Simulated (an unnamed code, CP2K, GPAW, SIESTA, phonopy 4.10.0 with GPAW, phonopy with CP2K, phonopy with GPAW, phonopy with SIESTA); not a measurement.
# GaAs (F-43m): modes at Γ in several programs, part 2 of 3

Is this structure of GaAs (F-43m) stable at the zone centre, and do the programs agree?

unnamed code; DFT LDA, scalar-relativistic, plane waves, PAW (first level; the others are named where they enter).

So far. Step 2 (A first look): A gap of 0.28 eV on this mesh is too small to trust, so smearing is kept; the start stands at -1.9 GPa. Step 4 (Tight relaxation): Little changed from the start: no atom moved by 0.005 Å and no cell edge by 0.1 %.

## (5) Reference phonons by linear response

Linear response needs no supercell and no finite shift, so it serves as the reference. The response to a field is asked too, for the Born charges and infrared strengths.

The input, input.yaml:

```yaml
crystal:
  lattice:
    - [-2.8015501434, 0.0, 2.8015501434]
    - [0.0, 2.8015501434, 2.8015501434]
    - [-2.8015501434, 2.8015501434, 0.0]
  atoms:
    - { symbol: Ga, position: [0.0, 0.0, 0.0] }
    - { symbol: As, position: [0.25, 0.25, 0.25] }
kpoints:
  mp_grid: { grid: [12, 12, 12] }
hamiltonian:
  xc: lda
scf:
  occupations: { method: fixed }
output:
  eigenvalues: true
phonons:
  method: dfpt
  dielectric: true
  rigid_motions: translations
```

Started as:

```bash
$ dft run input.yaml --threads 4 --pin off --max-ram 9216MiB --backend cpu --events-out ev --progress --plain --runs-dir out
```

Numbers of over 12 decimals in the logs are rounded to 6 here.

The program printed:

```text
[...]
Crystal: 2 atoms, lattice volume = 43.977 Å³
Basis set: ecut = 420 eV, 869 PW (Γ), exchange–correlation on 54×54×54 points (8 copies of the dense FFT grid, shifted against one another)
Bands: 18, of which v1, the nominal top of the filled ones, is band 14 counted from 1 (13 counted from 0)
Symmetry: 24 space group operations
k-points: 280 of 1728 (irreducible under 4 space group operations, time reversal used)
[...]
SCF iter   1: F=—  HF=-8481.300793 eV  |F-HF|=—  |Δ(HF+E_count)|=         —  Δρ=5.19e-3  dr2=7.72e-3  ethr=1.77e-3  ⟨swp⟩=4.8  Hψ=21317  notcnv=0  defer=485
[...]
SCF iter   8: F=-8481.297562 eV  HF=-8481.297562 eV  |F-HF|=1.82e-12  |Δ(HF+E_count)|=  6.73e-11  Δρ=7.02e-8  dr2=1.46e-12  ethr=1.00e-12  ⟨swp⟩=5.6  Hψ=22592  notcnv=0
SCF 1 converged in 8 iterations: F = -8481.297562 eV  dr2 = 1.46e-12
[...]
NSCF: frozen V_eff on 2 k-points
DFPT response loops at Γ: preconditioner auto → none (the input reference at scf.mixing.eps_inf says where Resta's filter doesn't serve); β = 0.50; Broyden in place of MSR1
── the response to a field inside a basis, on 14×14×14 k-points: an SCF that follows is theirs, and a resumed run solves both again ──
Bands: 15, of which v1, the nominal top of the filled ones, is band 14 counted from 1 (13 counted from 0)
k-points: 280
[...]
Eigensolver: Dense (280 Hₖ)
SCF iter   1: F=—  HF=-8481.295745 eV  |F-HF|=—  |Δ(HF+E_count)|=         —  Δρ=1.20e-4  dr2=3.06e-6  ethr=1.00e-1
[...]
SCF iter   4: F=-8481.295742 eV  HF=-8481.295742 eV  |F-HF|=9.91e-9  |Δ(HF+E_count)|=   1.09e-7  Δρ=4.75e-6  dr2=7.03e-9  ethr=1.72e-10
SCF 1 converged in 4 iterations: F = -8481.295742 eV  dr2 = 7.03e-9
[...]
WARN: field response: ε∞ stands inside a basis, on 14×14×14 points; the force constants stand on the 12×12×12 k-mesh, whose period is 9.24 times the interband length at k = (0.0000, 0.0000, 0.0000), direct gap 0.487 eV, under 14: take them and everything formed from them as unconverged, and compare with a denser kpoints.mp_grid
SCF converged after 8 iterations
Free energy (F): -8481.297562 eV
[...]
Internal energy: -8481.297562 eV  (E = F + TS)
E sigma→0 (E₀):  -8481.297562 eV
Fermi energy:    8.240040 eV
[...]
--- Band table (eV; the first three rows and the last of 280) ---
  k-point 0: bands = [... 10 lower, -4.7389, 8.2400, 8.2400, 8.2400, 8.7274, 11.9355, 11.9355, 11.9355]
  k-point 1: bands = [... 10 lower, -4.6539, 6.9869, 8.1207, 8.1207, 9.5863, 12.0894, 12.1106, 12.1106]
  k-point 2: bands = [... 10 lower, -4.4064, 5.4514, 7.8419, 7.8419, 9.8361, 12.4999, 12.4999, 12.9005]
  k-point 279: bands = [... 10 lower, -2.1283, 1.2419, 5.4606, 5.4606, 9.5423, 9.7846, 18.5007, 18.5007]
--- Phonons (Γ-DFPT): 2 representative perturbations + reference, on 280 of 1728 k-points (Σ response iterations 7) ---
  k mesh reduced under 4 symmetry operations, with k and −k counted as one. Each operation leaves every solved perturbation unchanged. A smaller set is not considered because the run solves the response to a homogeneous field
  ASR residual: 6.102e-5 → 0.000e0 eV/Å²; symmetrization residual: 3.689e-6 eV/Å²
  ASR residual per site (eV/Å²): 5.01e-6 6.10e-5
  Γ frequencies (cm⁻¹): 0.00 0.00 0.00 268.72 268.72 268.72
  ε∞ (high-frequency dielectric tensor):
       14.000107     0.000000     0.000000
        0.000000    14.000107    -0.000000
        0.000000    -0.000000    14.000107
  ε⁰ (static dielectric tensor: ions relaxed, cell fixed):
       15.823464     0.000000     0.000000
        0.000000    15.823464    -0.000000
        0.000000    -0.000000    15.823464
  ε⁰ − ε∞ (ionic part):
        1.823357     0.000000    -0.000000
        0.000000     1.823357     0.000000
       -0.000000     0.000000     1.823357
  softest optical mode at Γ: 268.72 cm⁻¹; the repairs (sum rule, projections) moved no ω² at Γ by more than (0.55 cm⁻¹)²
  Born effective charges Z* (e; rows j = field, columns β = displacement):
    site 0:
         2.06146   -0.00000   -0.00000
         0.00000    2.06146    0.00000
         0.00000    0.00000    2.06146
    site 1:
        -2.06146    0.00000    0.00000
        -0.00000   -2.06146   -0.00000
        -0.00000   -0.00000   -2.06146
  Z* charge neutrality: 2.956e-5 e pre-enforcement
  solved inside a basis spanned on kpoints, on 14×14×14 k-points transformed towards the longest dipole: ε∞ is read to err by 4.0e-2, Z* by 1.6e-2 e (field_mesh: kpoints solves on kpoints); Z* is corrected for what the basis lacks
  optical modes at Γ without the LO–TO term, one row a degenerate level:
      ω (cm⁻¹)  modes    IR ((D/Å)²/amu)
        268.72      3             8.1443
  optical modes at Γ + LO–TO along q̂ = [1.0000, 0.0000, 0.0000]:
      ω (cm⁻¹)  modes    IR ((D/Å)²/amu)
        268.72      2             5.4295
        285.68      1             2.7148
  optical modes at Γ + LO–TO along q̂ = [0.0000, 1.0000, 0.0000]:
      ω (cm⁻¹)  modes    IR ((D/Å)²/amu)
        268.72      2             5.4295
        285.68      1             2.7148
  optical modes at Γ + LO–TO along q̂ = [0.0000, 0.0000, 1.0000]:
      ω (cm⁻¹)  modes    IR ((D/Å)²/amu)
        268.72      2             5.4295
        285.68      1             2.7148
```

Run time: 1.7 min. Hardware: 4 threads of AMD EPYC 7R13 (Zen 3), shared host; peak memory 1.3 GiB.

Worked out from the results:

- sum-rule residual before enforcement: 6.10e-5 eV/Å²
- miss of the charge sum rule: 2.96e-5 e
- estimated error of the dielectric tensor: 0.03994
- estimated error of the Born charges: 0.01561 e
- highest optical zone-centre mode (no LO-TO term): 268.7 cm⁻¹
- lowest optical zone-centre mode: 268.7 cm⁻¹
- mean high-frequency dielectric constant: 14.00
- largest Born charge in size (third of the trace): 2.062 e
- mean static dielectric constant: 15.82
- highest mode moved by the LO-TO term: 285.7 cm⁻¹

No LO-TO term; unit eigenvectors of the mass-weighted matrix. The modes at Γ (shares of kinetic energy by element, %):

```
mode  frequency (cm⁻¹)  symmetry  Ga %  As %
   1               0.0        T2    48    52
   2               0.0        T2    48    52
   3               0.0        T2    48    52
   4             268.7        T2    52    48
   5             268.7        T2    52    48
   6             268.7        T2    52    48
```

Displacements in mode 6 (268.7 cm⁻¹), the largest set to 1:
```
Ga1  0.00  0.06  1.00
As2  0.00 -0.06 -0.93
```

Transverse modes. Lines of the infrared spectrum (strongest = 100):

```
position (cm⁻¹)  label  IR intensity ((D/Å)²/amu), degenerate modes summed, relative
            269     T2                                                           100
```

The lowest optical mode at Γ lies at 269 cm⁻¹.

## (6) Forces on displaced atoms, GPAW LDA

At the zone centre all cells move alike, so single atoms of the unit cell are moved, by 0.01 Å along the few directions that symmetry leaves unlike. Plane waves don't move with the atoms and converge with the cutoff; the PAW setups add fixed atomic parts.

This step: DFT LDA, scalar-relativistic, plane waves, GPAW PAW setups (GPAW 26.7.0).

The input, forces.py:

```python
import os
import numpy as np
from ase.io import read, write
from gpaw import GPAW, PW, FermiDirac
from glob import glob
from ase.parallel import parprint, world

def calculator(label):
    return GPAW(mode=PW(400), xc='LDA', kpts={'size': (12, 12, 12), 'gamma': True}, occupations=FermiDirac(0.01),
                convergence={'forces': 1e-4, 'density': 1e-7}, maxiter=200, txt=label + '.txt')

forces = []
for name in sorted(glob('POSCAR-*')):
    atoms = read(name, format='vasp')
    atoms.calc = calculator(name.replace('POSCAR', 'disp'))
    forces.append(atoms.get_forces())
    parprint(name, 'energy', round(atoms.get_potential_energy(), 6), 'eV  largest force', round(float(abs(forces[-1]).max()), 5), 'eV/A', flush=True)
if world.rank == 0:
    np.save('forces.npy', np.array(forces))
```

The input, POSCAR:

```
Ga As
 1.0000000000000000
    -2.8015501434180052    0.0000000000000000    2.8015501434180052
    -0.0000000000000000    2.8015501434180052    2.8015501434180052
    -2.8015501434180052    2.8015501434180052    0.0000000000000000
 Ga  As 
   1   1
Direct
 -0.0000000000000000 -0.0000000000000000  0.0000000000000000
  0.2500000000000000  0.2500000000000000  0.2499999999999999
```

The input, displace.py:

```python
import phonopy
from phonopy.interface.calculator import read_crystal_structure, write_supercells_with_displacements

cell, info = read_crystal_structure('POSCAR', interface_mode='vasp')
ph = phonopy.Phonopy(cell, supercell_matrix=[1, 1, 1], primitive_matrix='P')
ph.generate_displacements(distance=0.01)
write_supercells_with_displacements('vasp', ph.supercell, ph.supercells_with_displacements)
ph.save('phonopy_disp.yaml')
print(len(ph.supercells_with_displacements), 'displaced supercells of', len(ph.supercell), 'atoms')
```

Started as:

```bash
$ python displace.py
$ mpirun -n 4 gpaw python forces.py
```

The program printed:

```text
POSCAR-001 energy -9.611952 eV  largest force 0.07337 eV/A
POSCAR-002 energy -9.611952 eV  largest force 0.07337 eV/A
```

Worked out from the results:

```yaml
net_force_left_over_by_displaced_cell: 0, 0 eV/Å
```

The largest force component is 0.073 eV/Å.

## (7) Force constants by phonopy, GPAW LDA

Forces over shifts give the constants, symmetry fills in the rest, and the drift of the forces is removed so that the acoustic modes vanish at Γ.

The input, phonons.py:

```python
import numpy as np
import phonopy

ph = phonopy.load('phonopy_disp.yaml', produce_fc=False, is_nac=False)
f = np.load('forces.npy')
ph.forces = f - f.mean(axis=1, keepdims=True)
ph.produce_force_constants()
ph.symmetrize_force_constants()
ph.run_qpoints([[0, 0, 0]])
print('THz', np.round(ph.qpoints.frequencies[0], 3))
ph.set_irreps([0, 0, 0], degeneracy_tolerance=0.05)
ph.show_irreps()
```

Started as:

```bash
$ python phonons.py
```

The program printed:

```text
THz [-0.   -0.    0.    8.38  8.38  8.38]

-------------------------------
  Irreducible representations
-------------------------------
q-point: [0. 0. 0.]
Point group: -43m
Point group at q-point: -43m

Original rotation matrices:

     1         2         3         4         5         6
 --------  --------  --------  --------  --------  --------
  1  0  0  -1 -1 -1   0  1  0   0  0  1   0  0  1   1  0  0
  0  1  0   0  0  1   1  0  0  -1 -1 -1  -1 -1 -1   0  1  0
  0  0  1   1  0  0  -1 -1 -1   0  1  0   1  0  0  -1 -1 -1

     7         8         9        10        11        12
 --------  --------  --------  --------  --------  --------
 -1 -1 -1   0  1  0   0  0  1   1  0  0  -1 -1 -1   0  1  0
  0  0  1   1  0  0   0  1  0   0  0  1   1  0  0  -1 -1 -1
  0  1  0   0  0  1  -1 -1 -1   0  1  0   0  0  1   1  0  0

    13        14        15        16        17        18
 --------  --------  --------  --------  --------  --------
  1  0  0  -1 -1 -1   0  1  0   0  0  1  -1 -1 -1   0  1  0
 -1 -1 -1   0  1  0   0  0  1   1  0  0   0  1  0   0  0  1
  0  1  0   0  0  1   1  0  0  -1 -1 -1   1  0  0  -1 -1 -1

    19        20        21        22        23        24
 --------  --------  --------  --------  --------  --------
  0  0  1   1  0  0   0  1  0   0  0  1   1  0  0  -1 -1 -1
  1  0  0  -1 -1 -1  -1 -1 -1   0  1  0   0  0  1   1  0  0
  0  1  0   0  0  1   0  0  1   1  0  0  -1 -1 -1   0  1  0

Transformation matrix:

-0.500  0.000 -0.500
 0.000  0.500  0.500
 0.500  0.500  0.000

Rotation matrices after transformation matrix:

     E        S4        C2        S4        C2        sgd
 --------  --------  --------  --------  --------  --------
  1  0  0   0  1  0  -1  0  0   0 -1  0   1  0  0   0  1  0
  0  1  0  -1  0  0   0 -1  0   1  0  0   0 -1  0   1  0  0
  0  0  1   0  0 -1   0  0  1   0  0 -1   0  0 -1   0  0  1

    C2        sgd       C3        sgd       C3        S4
 --------  --------  --------  --------  --------  --------
 -1  0  0   0 -1  0   0  0  1   0  0 -1   0  0  1   0  0 -1
  0  1  0  -1  0  0   1  0  0   0  1  0  -1  0  0   0 -1  0
  0  0 -1   0  0  1   0  1  0  -1  0  0   0 -1  0   1  0  0

    C3        sgd       C3        S4        C3        S4
 --------  --------  --------  --------  --------  --------
  0  0 -1   0  0  1   0  0 -1   0  0  1   0  1  0  -1  0  0
  1  0  0   0  1  0  -1  0  0   0 -1  0   0  0  1   0  0 -1
  0 -1  0   1  0  0   0  1  0  -1  0  0   1  0  0   0  1  0

    C3        sgd       C3        sgd       C3        S4
 --------  --------  --------  --------  --------  --------
  0 -1  0   1  0  0   0 -1  0   1  0  0   0  1  0  -1  0  0
  0  0  1   0  0 -1   0  0 -1   0  0  1   0  0 -1   0  0  1
 -1  0  0   0 -1  0   1  0  0   0  1  0  -1  0  0   0 -1  0

Character table:

  1 (  -0.000): T2
    ( 3,   0.0) ( 1, 180.0) ( 1, 180.0) ( 1, 180.0) ( 1, 180.0) ( 1,   0.0)
    ( 1, 180.0) ( 1,   0.0) ( 0,   0.0) ( 1,   0.0) ( 0,   0.0) ( 1, 180.0)
    ( 0,   0.0) ( 1,   0.0) ( 0,   0.0) ( 1, 180.0) ( 0,   0.0) ( 1, 180.0)
    ( 0,   0.0) ( 1,   0.0) ( 0,   0.0) ( 1,   0.0) ( 0,   0.0) ( 1, 180.0)

  4 (   8.380): T2
    ( 3,   0.0) ( 1, 180.0) ( 1, 180.0) ( 1, 180.0) ( 1, 180.0) ( 1,   0.0)
    ( 1, 180.0) ( 1,   0.0) ( 0,   0.0) ( 1,   0.0) ( 0,   0.0) ( 1, 180.0)
    ( 0,   0.0) ( 1,   0.0) ( 0,   0.0) ( 1, 180.0) ( 0,   0.0) ( 1, 180.0)
    ( 0,   0.0) ( 1,   0.0) ( 0,   0.0) ( 1,   0.0) ( 0,   0.0) ( 1, 180.0)
```

Worked out from the results:

```
highest optical zone-centre mode (no LO-TO term) : 279.5 cm⁻¹
lowest optical zone-centre mode                  : 279.5 cm⁻¹
```

No LO-TO term; unit eigenvectors of the mass-weighted matrix. Modes at Γ, with each element's share of the kinetic energy:

```
mode  frequency (cm⁻¹)  symmetry  Ga %  As %
   1               0.0        T2    48    52
   2               0.0        T2    48    52
   3               0.0        T2    48    52
   4             279.5        T2    52    48
   5             279.5        T2    52    48
   6             279.5        T2    52    48
```

The highest optical mode goes from 269 cm⁻¹ in the first level to 280 cm⁻¹ in the same cell.

## (8) Side by side: unnamed-code LDA and GPAW LDA 400

Both runs label their modes, so like is set beside like.

Numbers from this step:

- root-mean-square difference: 10.8 cm⁻¹
- largest difference: 10.8 cm⁻¹

Optical modes, paired by symmetry label. Frequencies side by side, by row:

```
q (reciprocal lattice)  mode  unnamed LDA (cm⁻¹)  GPAW LDA 400 (cm⁻¹)
                 0 0 0     4              268.7                279.5
                 0 0 0     5              268.7                279.5
                 0 0 0     6              268.7                279.5
```

The largest difference on the solved modes is 10.8 cm⁻¹, 4.0 % of the first level's highest frequency, on a mode that goes from 269 to 280 cm⁻¹.

## (9) Relaxing the cell, SIESTA LDA DZP

A level has its own equilibrium cell, which is sought here; levels that aren't relaxed below take the first one's cell. Strictly confined atomic orbitals (DZP) keep the basis small; forces then carry an error of the basis and a ripple from the real-space grid.

This step: DFT LDA, numerical atomic orbitals (DZP), PseudoDojo norm-conserving pseudopotentials converted to PSML (SIESTA 5.4.2).

The input, relax.py:

```python
import os
import numpy as np
from ase.io import read, write
from ase.units import Rydberg
from ase.calculators.siesta import Siesta
from ase.calculators.siesta.parameters import Species
from ase.constraints import FixSymmetry
from ase.optimize import BFGS
from ase.filters import FrechetCellFilter

def calculator(label):
    return Siesta(label='siesta', directory=label, command='mpirun -n 4 siesta < PREFIX.fdf > PREFIX.out', xc='PW92', basis_set='DZP',
                  energy_shift=0.02 * Rydberg, mesh_cutoff=800 * Rydberg, spin='non-polarized', pseudo_path=os.path.abspath('pseudo'), symlink_pseudos=True,
                  species=[Species(symbol=e, basis_set='DZP', pseudopotential=e + '.psml') for e in ['Ga', 'As']],
                  fdf_arguments={'kgrid.MonkhorstPack': ['12 0 0 0.0', '0 12 0 0.0', '0 0 12 0.0'], 'SCF.DM.Tolerance': 1e-6, 'MaxSCFIterations': 200, 'SCF.MustConverge': True,
                                 'ElectronicTemperature': '0.01 eV', 'SCF.Mixer.Weight': 0.2, 'SCF.Mixer.History': 8, 'Diag.ParallelOverK': True,
                                 'Grid.CellSampling': ['0.5 0.5 0.0', '0.5 0.0 0.5', '0.0 0.5 0.5']})

atoms = read('POSCAR')
atoms.set_constraint(FixSymmetry(atoms, symprec=1e-3))
atoms.calc = calculator('relax')
opt = BFGS(FrechetCellFilter(atoms), trajectory='relax.traj')
if not opt.run(fmax=0.002, steps=80):
    raise RuntimeError('relaxation not converged')
print('cell', atoms.cell.cellpar().round(4), 'volume per atom', round(atoms.get_volume() / len(atoms), 4))
```

POSCAR is that of step 6.

Started as:

```bash
$ python relax.py
```

The program printed:

```text
[clock times left out]
Step          Energy          fmax
BFGS:    0    -4958.234846        0.170546
BFGS:    1    -4958.235958        0.134760
BFGS:    2    -4958.237780        0.001872
cell [ 3.9851  3.9851  3.9851 60.     60.     60.    ] volume per atom 22.3748
```

The steps of the relaxation:

```
step  energy less that of the first step (eV)  largest force (eV/Å)  volume (Å³)
   1                                   0.0000                0.0005        43.98
   2                                  -0.0011                0.0011        44.14
   3                                  -0.0029                0.0024        44.75
```

```
conventional cell, symmetrised  before  after  change
                         a (Å)   5.603  5.636  +0.6 %
                         b (Å)   5.603  5.636  +0.6 %
                         c (Å)   5.603  5.636  +0.6 %
              volume (Å³/atom)   21.99  22.37  +1.8 %
```

The relaxed structure:

```xyz
2
Lattice="-2.8179 0.0000 2.8179 0.0000 2.8179 2.8179 -2.8179 2.8179 0.0000" Properties=species:S:1:pos:R:3 pbc="T T T"
Ga    0.0000    0.0000    0.0000
As   -1.4089    1.4089    1.4089
```

Worked out from the results:

```
volume per atom : 22.37 Å³
```

Its volume is 1.8 % above that of the first level.

## (10) Displaced cells, SIESTA LDA DZP (own cell)

The input, forces.py:

```python
import os
import numpy as np
from ase.io import read, write
from ase.units import Rydberg
from ase.calculators.siesta import Siesta
from ase.calculators.siesta.parameters import Species
from glob import glob

def calculator(label):
    return Siesta(label='siesta', directory=label, command='mpirun -n 4 siesta < PREFIX.fdf > PREFIX.out', xc='PW92', basis_set='DZP',
                  energy_shift=0.02 * Rydberg, mesh_cutoff=800 * Rydberg, spin='non-polarized', pseudo_path=os.path.abspath('pseudo'), symlink_pseudos=True,
                  species=[Species(symbol=e, basis_set='DZP', pseudopotential=e + '.psml') for e in ['Ga', 'As']],
                  fdf_arguments={'kgrid.MonkhorstPack': ['12 0 0 0.0', '0 12 0 0.0', '0 0 12 0.0'], 'SCF.DM.Tolerance': 1e-6, 'MaxSCFIterations': 200, 'SCF.MustConverge': True,
                                 'ElectronicTemperature': '0.01 eV', 'SCF.Mixer.Weight': 0.2, 'SCF.Mixer.History': 8, 'Diag.ParallelOverK': True,
                                 'Grid.CellSampling': ['0.5 0.5 0.0', '0.5 0.0 0.5', '0.0 0.5 0.5']})

forces = []
for name in sorted(glob('POSCAR-*')):
    atoms = read(name, format='vasp')
    atoms.calc = calculator(name.replace('POSCAR', 'disp'))
    forces.append(atoms.get_forces())
    print(name, 'energy', round(atoms.get_potential_energy(), 6), 'eV  largest force', round(float(abs(forces[-1]).max()), 5), 'eV/A', flush=True)
np.save('forces.npy', np.array(forces))
```

The input, POSCAR:

```
Ga As
 1.0000000000000000
    -2.8178619000000005    0.0000000000000000    2.8178619000000005
     0.0000000000000000    2.8178619000000009    2.8178619000000005
    -2.8178619000000005    2.8178619000000009    0.0000000000000000
 Ga  As 
   1   1
Direct
 -0.0000000000000000  0.0000000000000000 -0.0000000000000000
  0.2500000000000000  0.2500000000000000  0.2500000000000000
```

displace.py is that of step 6.

Started as:

```bash
$ python displace.py
$ python forces.py
```

The program printed:

```text
POSCAR-001 energy -4958.237235 eV  largest force 0.07719 eV/A
POSCAR-002 energy -4958.237241 eV  largest force 0.07693 eV/A
```

Numbers from this step:

* net force left over, by displaced cell: 0.00143, 0.00144 eV/Å

The largest force component is 0.077 eV/Å.

(Continued in part 3 of 3.)

[Host names and launcher messages were left out of these logs when they were recorded.]

[Logs are printed without paths, hosts, clocks, repeated set-up lines and the standing remarks that a program may print on its own settings, such as how far it seeks lower states.]

[Hosts, paths, dates, database ids (printed as entryN), source tags and the programs' standing remarks are cut or masked in the printed files.]
